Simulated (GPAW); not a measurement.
Entries from a set of simulations; values are calculated unless marked as measured.

**Li K ELNES/XANES of Li on a Na site in NaTaO3 from DFT**

The cell holds 20 atoms: 4 Ta, 1 Li, 3 Na and 12 O. Cell: a = 6.803 Å, b = 6.803 Å, c = 6.803 Å, α = 109.3°, β = 70.5°, γ = 70.5°. It derives from NaTaO3. Li on a Na site, neutral, in a 20-site supercell of NaTaO3, atoms relaxed.

- method: X-ray absorption from dipole matrix elements to empty bands, plane-wave PAW PBE (and 2 further levels or steps)
- program: GPAW 26.7.0
- settings of one run: absorber element Li, edge K, core hole XCH, cutoff 450 eV, 2×2×2 k-mesh, smearing width 0.04 eV, charge keyword -1 e, hole distance 6.803 Å, k mesh spectrum 3×3×3, empty bands 135, core width tabulated 0.036 eV
- cost: 7 runs, 22 min in all on 4 MPI ranks of Intel Xeon Platinum 8488C (Sapphire Rapids), shared host (the runs of this entry)
- notes: The mesh is coarse (0.38 Å⁻¹ between points), so small maxima may be mesh ripples.
- absorber and edge: Li K, atom 5 of the ground-state input (counted from 1)
- surroundings: 1 O at 2.09 Å, 1 O at 2.17 Å, 1 O at 2.39 Å and 1 O at 2.47 Å (distorted square planar; the defect atom itself)
- highest intensity below 16 eV: 4.2 eV above the zero, height 4.29
- photon energy of the zero, with the added terms: 56.9 eV (raw 60.3 eV; uncertain by a few eV)

The Li K edge of atom 5, with 1 O at 2.09 Å, 1 O at 2.17 Å, 1 O at 2.39 Å and 1 O at 2.47 Å (distorted square planar; the defect atom itself), has its highest intensity of the first 16 eV at 4.2 eV above the zero, near 61 eV in photon energy (uncertain by a few eV), 4.3 times the mean level of the first 20 eV (Gaussian full width 0.9 eV up to 4 eV, rising linearly to 3.5 eV at 25 eV). The O K spectra of the 2 sites differ in shape by up to 16 % r.m.s. after the best shift, and their zeros spread over 0.01 eV.

[Hosts, paths, dates, database ids (printed as entryN), source tags and the programs' standing remarks are cut or masked in the printed files.]

[Lists of maxima count a maximum above −3 eV only where it reaches 4 % of the highest in the window and stands out from its surroundings by 2 % of it (1.5 % where it reaches 55 %); shoulders and weaker maxima are passed over, and of the rest the first, up to two pre-edge ones and the few strongest are named.]
